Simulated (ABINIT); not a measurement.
AlP (F-43m), treated twice.

It takes space group F-43m (No. 216, cubic). The conventional cell has a = 5.473 Å, b = 5.473 Å, c = 5.473 Å, α = 90.00°, β = 90.00°, γ = 90.00°. Al has 4 P at 2.37 Å nearest. Nearest to P lie 4 Al at 2.37 Å. Farther neighbours are not listed.

```xyz
2
Lattice="0.0000 2.7365 2.7365 2.7365 0.0000 2.7365 2.7365 2.7365 0.0000" Properties=species:S:1:pos:R:3 pbc="T T T"
Al    0.0000    0.0000    0.0000
P     4.1047    4.1047    4.1047
```

The cell and positions are those that the Materials Project relaxed with its own functionals (PBE, PBE+U or r2SCAN), kept fixed.

The first (ABINIT, G0W0 on PBE, norm-conserving files, 6×6×6 mesh, 134 bands, screening to 149.7 eV, Godby-Needs plasmon pole) moved the gap on the mesh from 1.59 eV to 2.37 eV.

Question: What gap does the second give (ABINIT, G0W0 on PBE, norm-conserving files, 6×6×6 mesh, 210 bands, screening to 203.5 eV, Godby-Needs plasmon pole)?

2.41 eV, that is +0.04 eV from the first. More bands and a higher cutoff deepen the correlation part, unequally for the two edges.

In the G0W0 run levels were corrected at 3 k points alone, so a gap called «on the mesh» is the least over those, and an edge elsewhere would be missed.

Measured cost of this study's runs, whether or not they are used above (ABINIT, PBE, AlP, 2 atoms, k-mesh 6×6×6, cutoff 18 Ha), all on 4 MPI ranks of Arm Neoverse V2, shared host:

| run | bands | screening cutoff | frequencies | wall time |
| --- | --- | --- | --- | --- |
| SCF | – | – | – | 2.8 s |
| states at fixed density | 1052 | – | – | 8.5 s |
| screening | 134 | 5.5 Ha | plasmon pole | 42 s |
| G0W0 self-energy | 134 | 5.5 Ha | plasmon pole | 18 s |
| screening | 210 | 7.5 Ha | plasmon pole | 92 s |
| G0W0 self-energy | 210 | 7.5 Ha | plasmon pole | 65 s |

Each time is that of one step. Some steps read the files of earlier runs, which need not all be listed here.

[Paths, hosts, dates, memory and timing lines, banners, echoed tables and standing remarks are left out of the program output.]

[Logs are printed without paths, hosts, clocks, repeated set-up lines and the standing remarks that a program may print on its own settings, such as how far it seeks lower states.]

[Runs of the session that timed out or met a known fault of the program may be left out.]

[Hosts, paths, dates, database ids (printed as entryN), source tags and the programs' standing remarks are cut or masked in the printed files.]

[G0W0 gaps are taken among the corrected bands and points alone; a level outside them can change the order at an edge.]

[Where the unnamed code stands beside ABINIT at settings called matched, ABINIT's density can come from a denser mesh and the files from another edition; pairs whose starting gaps differed by over 0.03 eV were left out, so agreement reads better than it is.]
